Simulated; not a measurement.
## AlRu (Pm-3m): stress along the axis against strain, fitted and tested on a withheld row

System: AlRu (Pm-3m), 1 Al and 1 Ru in the cell. From the study “AlRu (Pm-3m) under uniaxial strain along [110]”.

Method: DFT PBEsol, scalar-relativistic, plane waves, PAW; PAW set soft_1. Settings shared by all rows: cutoff 420 eV. The runs are without spin polarisation, although the cell has an odd electron count. The PAW files were made for PBE; the program adapts parts of them to the functional of the run, but their partial waves stay those of PBE, an approximation that was not tested in this session. Only the zone centre was solved, so an instability at another wavevector cannot show here.

Stress is positive in compression; energies are extrapolated to zero smearing, and E0 is that at rest; the edges not held and the atoms are relaxed in each cell; all runs use 16×16×16 k points and Methfessel-Paxton smearing of 0.2 eV.

The table, with one value held back:

```csv
strain (%),stress along the axis (GPa)
-4,?
-3,9.50
-2,6.25
-1,3.08
0,0.00
1,-2.98
2,-5.84
3,-8.57
4,-11.17
```

**Question.** Fit the rows given and predict the stress along the axis at strain = -4 %.

**Law.** Hooke's law makes the stress proportional to the strain at first, and higher-order elasticity bends the line, so a cubic is fitted; stress is positive in compression. In symbols, σ = c0 + c1 x + c2 x² + c3 x³, x in %, with stress along the axis in GPa.

**Fit.** Least squares on 8 rows gives c0 = -8.4416e-4, c1 = -3.0302, c2 = 0.051591 and c3 = 0.0019949.

```
strain (%)  computed      fit  computed − fit
        -3      9.50    9.500           0.000
        -2      6.25    6.250           0.000
        -1      3.08    3.079           0.001
         0      0.00   -0.001           0.001
         1     -2.98   -2.977          -0.003
         2     -5.84   -5.839          -0.001
         3     -8.57   -8.573           0.003
         4    -11.17  -11.169          -0.001
```

The slope at zero strain gives a Young’s modulus of −100 c1 = 303 GPa along [110].

**Prediction.** At strain = -4 % the law predicts 12.818 GPa. The computed value is 12.80 GPa, 0.018 below the prediction (0.1 % of it). The row lies beyond the fitted rows, so this is an extrapolation. The miss is 11 times the rms residual of the fit, 0.002.

Measured cost of this study's runs, whether or not they are used above (PBEsol, AlRu, 2 atoms, cutoff 420 eV), all on 4 threads of Intel Xeon Platinum 8488C (Sapphire Rapids), shared host:

| run | k-mesh | runs | wall time |
| --- | --- | --- | --- |
| cell relaxation | 14×14×14 | 1 | 2.4 s |
| cell relaxation | 16×16×16 | 9 | 2.8 to 12 s each |
| DFPT phonons | 16×16×16 | 9 | 7.7 to 30 s each |

[Logs are printed without paths, hosts, clocks, repeated set-up lines and the standing remarks that a program may print on its own settings, such as how far it seeks lower states.]

[Hosts, paths, dates, database ids (printed as entryN), source tags and the programs' standing remarks are cut or masked in the printed files.]
